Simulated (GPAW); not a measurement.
**How AlAs absorbs and reflects light**

Wanted: where AlAs starts to absorb, how strongly, and its refractive index.

Calculated with GPAW 26.7.0; DFT, PBE, plane-wave PAW (GPAW data sets), scalar-relativistic, RPA, optical limit.

## Step 1: The structure

It takes space group F-43m (No. 216, cubic). Conventional cell: a = 5.661 Å, b = 5.661 Å, c = 5.661 Å, α = 90.00°, β = 90.00°, γ = 90.00°. As has 4 Al at 2.45 Å nearest. Nearest to Al lie 4 As at 2.45 Å. Farther neighbours are not listed.

## Step 2: Ground state

First the ground state: is it a metal or has it a gap?

This step: DFT, PBE, plane-wave PAW (GPAW data sets), scalar-relativistic, ground state (GPAW 26.7.0).

gs.py reads:

```python
from ase import Atoms
from ase.dft.bandgap import bandgap
from gpaw import GPAW, PW, FermiDirac

atoms = Atoms(['As', 'Al'],
              cell=[[0.000000000000, 2.830400000000, 2.830400000000],
                    [2.830400000000, 0.000000000000, 2.830400000000],
                    [2.830400000000, 2.830400000000, 0.000000000000]],
              scaled_positions=[[0.750000000000, 0.750000000000, 0.750000000000],
                                [0.000000000000, 0.000000000000, 0.000000000000]],
              pbc=[True, True, True])
atoms.calc = GPAW(mode=PW(500), xc='PBE', kpts={'size': (7, 7, 7), 'gamma': True},
                  occupations=FermiDirac(0.05), maxiter=150, txt='gs.txt')
print('energy (eV)', atoms.get_potential_energy())
print('Fermi level (eV)', atoms.calc.get_fermi_level())
print('valence electrons', atoms.calc.get_number_of_electrons())
print('gap (eV)', bandgap(atoms.calc, output=None)[0])
print('direct gap (eV)', bandgap(atoms.calc, direct=True, output=None)[0])
atoms.calc.write('gs.gpw')
```

The run is started by

```sh
OMP_NUM_THREADS=1 python gs.py
```

Numbers of over 12 decimals in the logs are rounded to 6 here.

The log of the run:

```text
__  _  _
 | _ |_)|_||  |
 |__||  | ||/\| - 26.7.0

Versions:
  Python: 3.12.14
  ASE:    3.29.0
  Numpy:  2.5.5
  Scipy:  1.18.1
  Libxc:  7.0.0

Input parameters:
  mode=PW(ecut=500.0),
  kpts=MonkhorstPack(size=(7, 7, 7), gamma=True),
  maxiter=150,
  occupations=Occupations(name='fermi-dirac', width=0.05, fixmagmom=False),
  xc=XC(name='PBE')

Diagonalizing LCAO Hamiltonian
Converting LCAO to pw mode

                    As

       Al

Atoms  # Å, Bohr magnetons
|   | symbol |        x |        y |        z |    initial magnetic moments |
| 0 |     As | 4.245600 | 4.245600 | 4.245600 | ( 0.0000,  0.0000,  0.0000) |
| 1 |     Al | 0.000000 | 0.000000 | 0.000000 | ( 0.0000,  0.0000,  0.0000) |

Unit cell  # Å
| periodic |        x |        y |        z |  lengths |    angles |
|      yes | 0.000000 | 2.830400 | 2.830400 | 4.002790 | 60.000000 |
|      yes | 2.830400 | 0.000000 | 2.830400 | 4.002790 | 60.000000 |
|      yes | 2.830400 | 2.830400 | 0.000000 | 4.002790 | 60.000000 |

Number of symmetries: 24
Symmetry operations  # r_c * U_cc + t_c -> r_c
|    | kind |            matrix            |
|  0 |  E   |  1, 0, 0,  0, 1, 0,  0, 0, 1 |
|  1 |  σ   |  1, 0, 0,  0, 0, 1,  0, 1, 0 |
|  2 |  σ   |  1, 0,-1,  0, 1,-1,  0, 0,-1 |
|  3 |  C3  |  1, 0,-1,  0, 0,-1,  0, 1,-1 |
|  4 |  C3  |  1,-1, 0,  0,-1, 1,  0,-1, 0 |
|  5 |  σ   |  1,-1, 0,  0,-1, 0,  0,-1, 1 |
|  6 |  σ   |  0, 1, 0,  1, 0, 0,  0, 0, 1 |
|  7 |  C3  |  0, 1, 0,  0, 0, 1,  1, 0, 0 |
|  8 |  C2  |  0, 1,-1,  1, 0,-1,  0, 0,-1 |
|  9 |  S4  |  0, 1,-1,  0, 0,-1,  1, 0,-1 |
| 10 |  C3  |  0, 0, 1,  1, 0, 0,  0, 1, 0 |
| 11 |  σ   |  0, 0, 1,  0, 1, 0,  1, 0, 0 |
| 12 |  S4  |  0, 0,-1,  1, 0,-1,  0, 1,-1 |
| 13 |  C3  |  0, 0,-1,  0, 1,-1,  1, 0,-1 |
| 14 |  S4  |  0,-1, 1,  1,-1, 0,  0,-1, 0 |
| 15 |  C2  |  0,-1, 1,  0,-1, 0,  1,-1, 0 |
| 16 |  C3  |  0,-1, 0,  1,-1, 0,  0,-1, 1 |
| 17 |  S4  |  0,-1, 0,  0,-1, 1,  1,-1, 0 |
| 18 |  S4  | -1, 1, 0, -1, 0, 1, -1, 0, 0 |
| 19 |  C3  | -1, 1, 0, -1, 0, 0, -1, 0, 1 |
| 20 |  C3  | -1, 0, 1, -1, 1, 0, -1, 0, 0 |
| 21 |  S4  | -1, 0, 1, -1, 0, 0, -1, 1, 0 |
| 22 |  σ   | -1, 0, 0, -1, 1, 0, -1, 0, 1 |
| 23 |  C2  | -1, 0, 0, -1, 0, 1, -1, 1, 0 |

BZ-sampling:
  Number of BZ points: 343
  Number of IBZ points: 20

  Monkhorst-Pack size: [7, 7, 7]
  Monkhorst-Pack shift: [0, 0, 0]

K-points  # in reciprocal-cell coordinates
|     |                                coordinates |     weight |
|   0 | (  0.00000000,   0.00000000,   0.00000000) | 0.00291545 |
|   1 | (  0.14285714,   0.14285714,   0.00000000) | 0.01749271 |
|   2 | (  0.14285714,   0.14285714,   0.14285714) | 0.02332362 |
|   3 | (  0.28571429,   0.14285714,   0.14285714) | 0.03498542 |
|   4 | (  0.28571429,   0.28571429,   0.00000000) | 0.01749271 |
|   5 | (  0.28571429,   0.28571429,   0.14285714) | 0.06997085 |
|   6 | (  0.28571429,   0.28571429,   0.28571429) | 0.02332362 |
|   7 | (  0.42857143,  -0.28571429,  -0.28571429) | 0.03498542 |
|   8 | (  0.42857143,   0.28571429,  -0.42857143) | 0.13994169 |
|   9 | (  0.42857143,   0.28571429,  -0.28571429) | 0.06997085 |
| ... |                                            |            |
|  19 | (  0.42857143,   0.42857143,   0.42857143) | 0.02332362 |

Plane wave coefficients: 1173
Cutoff: 500.0 eV

Spin-components: 1 (collinear spins)
Bands:           8
Projectors:      10
Spin-degeneracy: 2
Datatype:        complex128

Parallelization:
  kpt:    1
  domain: 1
  band:   1

Density:
  Valence electrons: 8.0
  Components: 1
  Grid points: [21 21 21]
  Charge: 0.0  # |e|

Potential:
  Grid points: [21 21 21]

species:
  As:
    name:    Arsenic
    id:
    Z:       33.0
    valence: 5
    core:    28
    charge:  0.0  # [|e|]
    compensation charges:
      type: gauss
      rc: 0.33  # [Å]
      lmax: 2
    cutoffs:
      filter: 1.87  # [Å]
      core: 2.96  # [Å]
    projectors
    | kind |    occ | energy [eV] | rcut [Å] |
    |   4s |  2.000 |     -14.487 |    1.058 |
    |   4p |  3.000 |      -5.196 |    1.058 |
    |    s |        |      12.725 |    1.058 |
    |    p |        |      22.016 |    1.058 |
    |    d |        |       0.000 |    1.058 |

    Using partial waves for As as LCAO basis

  Al:
    name:    Aluminium
    id:
    Z:       13.0
    valence: 3
    core:    10
    charge:  0.0  # [|e|]
    compensation charges:
      type: gauss
      rc: 0.34  # [Å]
      lmax: 2
    cutoffs:
      filter: 1.91  # [Å]
      core: 2.36  # [Å]
    projectors
    | kind |    occ | energy [eV] | rcut [Å] |
    |   3s |  2.000 |      -7.753 |    1.085 |
    |   3p |  1.000 |      -2.712 |    1.085 |
    |    s |        |      19.459 |    1.085 |
    |    p |        |      24.499 |    1.085 |
    |    d |        |       0.000 |    1.085 |

    Using partial waves for Al as LCAO basis

Reference energy: -68106.396865  # eV

eigensolver:
  PPCG
  Converge bands: occupied
  niter=2

density mixing:
  MSR1-Mixer
  Pratt-step length: 0.05
  Maximum mixing coefficient: 0.75
  Old densities: 10
  SVD Regularization: 0.005
  Good broyden scale: 1.0
  Trust region scale: 1.0
  Backstep threshold: 4.0
  History deletion threshold: 6.0
  Fourier metric: weight=20.0, sigma=0.015

occupation numbers:
  Fermi-Dirac:
    width: 0.0500  # eV

poisson solver:
  ecut: 4000.0  # eV

xc functional:
  name: PBE with 2 nearest neighbor stencil

convergence criteria:
- Maximum [total energy] change in last 3 cyles: 0.0005 eV / valence electron
- Maximum integral of absolute [dens]ity change: 0.0001 electrons / valence electron
- Maximum integral of absolute [eigenst]ate change: 4e-08 eV^2 / valence electron
maximum number of iterations: 150

SCF iterations
|iter     |      energy | eigst |  dens |
|iter:   1||   -9.474375 | -0.44 |       |
|iter:   2||   -9.450577 | -2.52 | -0.83 |
|iter:   3||   -9.347223 | -1.93 | -0.86 |
|iter:   4||   -9.348128 | -3.32 | -1.47 |
|iter:   5||   -9.348264c| -4.39 | -2.02 |
|iter:   6||   -9.348280c| -5.86 | -2.81 |
|iter:   7||   -9.348281c| -7.32 | -3.69 |
|iter:   8||   -9.348281c| -8.19c| -4.11c|

Converged in 8 steps
SCF loop duration: 2.818 s (0.352 s/step)
Energy contributions relative to reference atoms: (reference = -68106.396865)

Energy contributions:
  Kinetic:          19.518490
  Coulomb:         -17.293702
  Zero:             -0.014515
  External:          0.000000
  Xc:              -11.558554
  Entropy:          -0.000000
  Spinorbit:         0.000000
  ----------------------------
  Free energy:      -9.348281
  Extrapolated:     -9.348281

dipole moment: (-6.366476, -6.366476, -6.366476)  # |e|*Ang

Fermi level: 5.067
Eigenvalues  # (at kpt = [0.000, 0.000, 0.000])
| band index |      eig [eV] | occ [0-2] |
|          0 |        -7.550 |     2.000 |
|          1 |         4.311 |     2.000 |
|          2 |         4.311 |     2.000 |
|          3 |         4.311 |     2.000 |
|          4 |         6.375 |     0.000 |
|          5 |         8.603 |     0.000 |
|          6 |         8.603 |     0.000 |
|          7 |         8.603 |     0.000 |

Gap: 1.542 eV
Transition (v -> c):
  (s=0, k=0, n=3, [0.00, 0.00, 0.00]) -> (s=0, k=16, n=4, [0.43, 0.43, 0.00])
Direct/indirect transitions are different
Direct gap: 2.064 eV
Transition at: (s=0, k=0, n=3, [0.00, 0.00, 0.00])

--- standard output ---
energy (eV) -9.348281
Fermi level (eV) 5.066964
valence electrons 8.0
gap (eV) 1.541863
direct gap (eV) 2.063680
```

The job ended after 3.8 s (1 thread of Arm Neoverse V2, shared host; peak memory 0.13 GiB).

This step gave:

```
energy                 : -9.348 eV
Fermi energy           : 5.067 eV
gap on the k-mesh      : 1.542 eV
direct gap on the mesh : 2.064 eV
electrons              : 8
```

There is a gap, 1.54 eV on this mesh (points off the mesh can give less), so no carriers' term is needed.

## Step 3: Bands for the response

The response needs many more empty bands than the density does.

This step: DFT, PBE, plane-wave PAW (GPAW data sets), scalar-relativistic, bands at fixed density (GPAW 26.7.0).

nscf.py reads:

```python
from ase.dft.bandgap import bandgap
from gpaw import GPAW, FermiDirac

calc = GPAW('gs.gpw').fixed_density(kpts={'size': (11, 11, 11), 'gamma': True}, nbands=34, convergence={'bands': 28},
                                    occupations=FermiDirac(0.001), txt='nscf.txt')
print('gap (eV)', bandgap(calc, output=None)[0])
print('direct gap (eV)', bandgap(calc, direct=True, output=None)[0])
print('top band over the Fermi level (eV)', min(calc.get_eigenvalues(kpt=k)[27] for k in range(len(calc.get_ibz_k_points()))) - calc.get_fermi_level())
calc.write('full.gpw', mode='all')
```

The run is started by

```sh
OMP_NUM_THREADS=1 python nscf.py
```

The log of the run:

```text
Diagonalizing LCAO Hamiltonian
Converting LCAO to pw mode
convergence criteria:
- Maximum integral of absolute [eigenst]ate change: 4e-08 eV^2 / valence electron
maximum number of iterations: 150

SCF iterations
|iter     |      energy | eigst |  dens |
|iter:   1||             | +3.59 |       |
|iter:   2||             | +1.89 |       |
|iter:   3||             | -0.05 |       |
|iter:   4||             | -1.29 |       |
|iter:   5||             | -2.58 |       |
|iter:   6||             | -3.64 |       |
|iter:   7||             | -4.77 |       |
|iter:   8||             | -5.74 |       |
|iter:   9||             | -6.46 |       |
|iter:  10||             | -7.07 |       |
|iter:  11||             | -7.62c|       |
SCF steps: 11
  __  _  _
 | _ |_)|_||  |
 |__||  | ||/\| - 26.7.0

Versions:
  Python: 3.12.14
  ASE:    3.29.0
  Numpy:  2.5.5
  Scipy:  1.18.1
  Libxc:  7.0.0

Input parameters:
  mode=PW(ecut=500.0),
  convergence={'bands': 28},
  gpts=array([21, 21, 21]),
  kpts=MonkhorstPack(size=(11, 11, 11), gamma=True),
  maxiter=150,
  nbands=34,
  occupations=Occupations(name='fermi-dirac', width=0.001, fixmagmom=False),
  parallel={},
  xc=XC(name='PBE')

--- standard output ---
gap (eV) 1.476547
direct gap (eV) 2.063680
top band over the Fermi level (eV) 28.703853
```

Wall time 38 s (1 thread); peak memory 0.18 GiB.

Read-outs, printed or worked out from the files:

```
gap on the k-mesh : 1.477 eV
```

## Step 4: Dielectric function, RPA

Transitions between filled and empty bands, summed over the zone, give the optical response, so mesh, band count and broadening shape it.

The induced potential is part of this response.

This step: DFT, PBE, plane-wave PAW (GPAW data sets), scalar-relativistic, RPA, optical limit (GPAW 26.7.0).

df.py reads:

```python
from gpaw.response.df import DielectricFunction

df = DielectricFunction('full.gpw', frequencies={'type': 'nonlinear', 'domega0': 0.03, 'omega2': 8},
                        ecut=60,
                        eta=0.2,
                        nbands=28,
                        txt='df.txt')
for direction in ['x']:
    df.get_dielectric_function(xc='RPA', direction=direction, filename=f'df_{direction}.csv')
```

The run is started by

```sh
OMP_NUM_THREADS=1 python df.py
```

The log of the run:

```text
Using integrator: PointIntegrator
NonLinearFrequencyDescriptor(from 0.000 to 47.973 eV, 460 points)
Nonperiodic BCs:  [False False False]
Using integrator: PointIntegrator
NonLinearFrequencyDescriptor(from 0.000 to 47.973 eV, 460 points)
Nonperiodic BCs:  [False False False]

Calculating chi0 body with:
    Ground state adapter containing:
    Number of spins: 1
    Number of kpoints: 1331
    Number of irreducible kpoints: 56
    Number of completely occupied states: 4
    Number of partially occupied states: 4

    Linear response parametrization:
    q_c: [0.0, 0.0, 0.0]
    Number of frequency points: 460
    Planewave cutoff: 60.0
    Number of bands: 28
    Number of planewaves: 59
    Broadening (eta): 0.2

Integrating chi0 body.

Symmetries of q_c:
    Direct symmetries (Uq -> q): 24
    Indirect symmetries (TUq -> q): 24
In total 48 allowed symmetries.

56 groups of equivalent kpoints. 95.792637% reduction.

Integral kind: spectral function

Calculating chi0 optical extensions with:
    Ground state adapter containing:
    Number of spins: 1
    Number of kpoints: 1331
    Number of irreducible kpoints: 56
    Number of completely occupied states: 4
    Number of partially occupied states: 4

    Linear response parametrization:
    Number of frequency points: 460
    Planewave cutoff: 60.0
    Number of bands: 28
    Number of planewaves: 59
    Broadening (eta): 0.2
Integrating chi0 head and wings.

Symmetries of q_c:
    Direct symmetries (Uq -> q): 24
    Indirect symmetries (TUq -> q): 24
In total 48 allowed symmetries.

56 groups of equivalent kpoints. 95.792637% reduction.

Integral kind: spectral function wings
```

It took 4.6 s on 1 thread; peak memory 0.27 GiB.

This step gave:

| Item | Value |
| --- | --- |
| electronic dielectric constant ε∞, mean over x, y and z (by symmetry where fewer were run) | 8.586 |
| main peak of Im epsilon, first axis | 4.270 eV |
| centre of weight of the strongest loss peak in the window | 15.75 eV |

Some rows of df_x.csv (energy; Re and Im without local fields; Re and Im with them):

```text
0.000000, 9.851247, -0.000000, 8.586521, -0.000000
0.555532, 10.007109, 0.116355, 8.715937, 0.096649
1.143969, 10.566721, 0.283893, 9.181158, 0.236504
1.768324, 11.885741, 0.706060, 10.283231, 0.601224
2.431988, 14.491151, 1.897053, 12.378770, 1.593429
3.138794, 15.690654, 8.340436, 13.091830, 6.983185
3.893091, 15.262368, 18.687402, 12.969354, 14.083880
4.699832, -0.646370, 15.668322, 0.278979, 13.012615
5.564682, -6.999680, 11.093319, -4.748538, 10.657720
6.494155, -4.862438, 5.745870, -3.516744, 5.505451
7.495775, -3.561802, 3.670988, -2.630592, 3.595316
8.578281, -2.555303, 2.129708, -1.938160, 2.179424
9.751884, -1.856289, 1.464665, -1.379411, 1.607278
11.028587, -1.314566, 0.845460, -1.075391, 1.059164
12.422601, -0.764421, 0.442394, -0.688424, 0.553283
13.950874, -0.297731, 0.387287, -0.175007, 0.394237
15.633783, -0.069191, 0.249342, 0.045321, 0.304416
17.496047, 0.150796, 0.204234, 0.236921, 0.259522
19.567954, 0.305875, 0.132153, 0.365498, 0.202997
```

Values under the direct gap are tails of Lorentzian lines. The Im ε, E ∥ x by photon energy; read off at these points:

photon energy (eV), Im ε, E ∥ x and a bar:
```
      0.0        0.0 
      1.0        0.2 
      2.0        1.0 ##
      3.0        6.3 ##########
      4.0       15.7 ########################
      4.3       19.8 ##############################
      5.0       13.3 ####################
      6.0        6.3 ##########
      7.0        4.8 #######
      8.0        3.1 #####
      9.0        2.2 ###
     10.0        1.7 ###
     11.0        1.1 ##
     12.0        0.7 #
     13.0        0.5 #
     14.0        0.4 #
     15.0        0.3 #
     16.0        0.3 
     17.0        0.3 
     18.0        0.2 
     19.0        0.2 
     20.0        0.2 
     21.0        0.1
```

Table of Re ε, E ∥ x by photon energy:

```csv
photon energy (eV),"Re ε, E ∥ x"
0,8.59
1,9.03
2,10.8
3,14.0
4,11.9
5,-0.492
6,-3.60
7,-2.62
8,-2.81
9,-1.71
10,-1.50
11,-1.07
12,-0.785
13,-0.481
14,-0.169
15,-0.0360
16,0.107
17,0.191
18,0.276
19,0.355
20,0.395
21,0.456
```

The reflectivity at normal incidence, E ∥ x has structure finer than the step of the table below, so its rows give means over 0.5 eV, whole bins alone (the curve runs from 0 to 21.9 eV). Peaks (eV: height): 5.66: 55.8, 8.21: 52.9, 11.48: 53.3.

Reflectivity at normal incidence, E ∥ x against photon energy; means over each step:

```csv
photon energy (eV),"reflectivity at normal incidence, E ∥ x (%)"
0.5,24.4
1.0,25.1
1.5,26.5
2.0,28.6
2.5,32.0
3.0,35.7
3.5,38.6
4.0,44.8
4.5,49.1
5.0,47.5
5.5,52.6
6.0,50.8
6.5,49.4
7.0,47.0
7.5,48.0
8.0,50.7
8.5,48.9
9.0,45.2
9.5,47.7
10.0,45.7
10.5,51.0
11.0,47.6
11.5,51.5
12.0,47.9
12.5,49.5
13.0,46.6
13.5,41.9
14.0,33.6
14.5,29.8
15.0,26.1
15.5,22.5
16.0,18.1
16.5,15.0
17.0,13.2
17.5,11.2
18.0,9.43
18.5,7.55
19.0,6.59
19.5,6.10
20.0,5.38
20.5,4.41
21.0,3.86
21.5,3.19
```

Values under the direct gap are tails of Lorentzian lines. Table of Im ε, E ∥ x by photon energy; read off at these points:

```csv
photon energy (eV),without local fields,with local fields
0.0,0,0
1.0,0.235,0.195
2.0,1.18,1.03
3.0,7.54,6.32
4.0,21.0,15.7
4.2,25.0,19.4
4.3,24.1,19.8
5.0,15.9,13.3
6.0,7.04,6.29
7.0,5.01,4.75
8.0,2.80,3.12
9.0,2.01,2.17
10.0,1.38,1.74
11.0,0.848,1.05
12.0,0.565,0.697
13.0,0.392,0.460
14.0,0.387,0.399
15.0,0.313,0.342
16.0,0.244,0.287
17.0,0.203,0.262
18.0,0.173,0.208
19.0,0.149,0.201
20.0,0.120,0.170
21.0,0.100,0.148
```

Values under the direct gap are tails of Lorentzian lines. The loss function −Im 1/ε at q → 0, E ∥ x by energy loss; read off at these points:

energy loss (eV), loss function −Im 1/ε at q → 0, E ∥ x and a bar:
```
      0.0       0.00 
      1.0       0.00 
      2.0       0.01 
      3.0       0.03 
      4.0       0.04 
      5.0       0.07 #
      6.0       0.12 #
      7.0       0.16 #
      8.0       0.18 ##
      9.0       0.28 ###
     10.0       0.33 ###
     11.0       0.47 ####
     12.0       0.63 ######
     13.0       1.04 ##########
     14.0       2.12 ####################
     15.0       2.89 ###########################
     15.7       3.23 ##############################
     16.0       3.06 ############################
     17.0       2.49 #######################
     18.0       1.74 ################
     19.0       1.21 ###########
     20.0       0.92 #########
     21.0       0.64 ######
```

Optical constants at common wavelengths, from n + ik = √ε:

```csv
wavelength (nm),n,k,R (%),1/α
1550,2.98,0.025,24.7,5.0 µm
1064,3.03,0.040,25.4,2.1 µm
800,3.13,0.066,26.6,968 nm
633,3.28,0.143,28.5,352 nm
532,3.44,0.193,30.3,220 nm
450,3.76,0.507,34.4,71 nm
365,3.88,1.026,37.6,28 nm
```

Below the direct gap, k and the depth come from the tails of the Lorentzian lines, not from transitions.

Rows near the edge hang on the gap, which this functional as a rule makes too small, and phonon-assisted absorption is left out.

## Step 5: What came out

| Item | Value |
| --- | --- |
| electronic dielectric constant ε∞, mean over x, y and z (by symmetry where fewer were run) (RPA) | 8.59 |
| main peak of Im epsilon, first axis | 4.27 eV |
| centre of weight of the strongest loss peak in the window, first axis | 15.8 eV |

In words: At this level (PBE, RPA) AlAs has ε∞ = 8.59 and n = 2.98 at 1550 nm, and Im ε peaks at 4.3 eV. On the mesh the gap is 1.48 eV and the least direct gap 2.06 eV, so on this mesh the band edges lie at different points. Local fields change the static value along x from 9.85 to 8.59 (-13 %). Excitons and phonon-assisted transitions are missing; PBE gaps are as a rule too small, which pulls the onset down and ε∞ up. The sum runs over mesh points, so small or evenly spaced maxima can still be ripples of the mesh.

[Machine, clock and banner lines and Python warnings are left out of the logs.]

[Logs are printed without paths, hosts, clocks, repeated set-up lines and the standing remarks that a program may print on its own settings, such as how far it seeks lower states.]

[Hosts, paths, dates, database ids (printed as entryN), source tags and the programs' standing remarks are cut or masked in the printed files.]
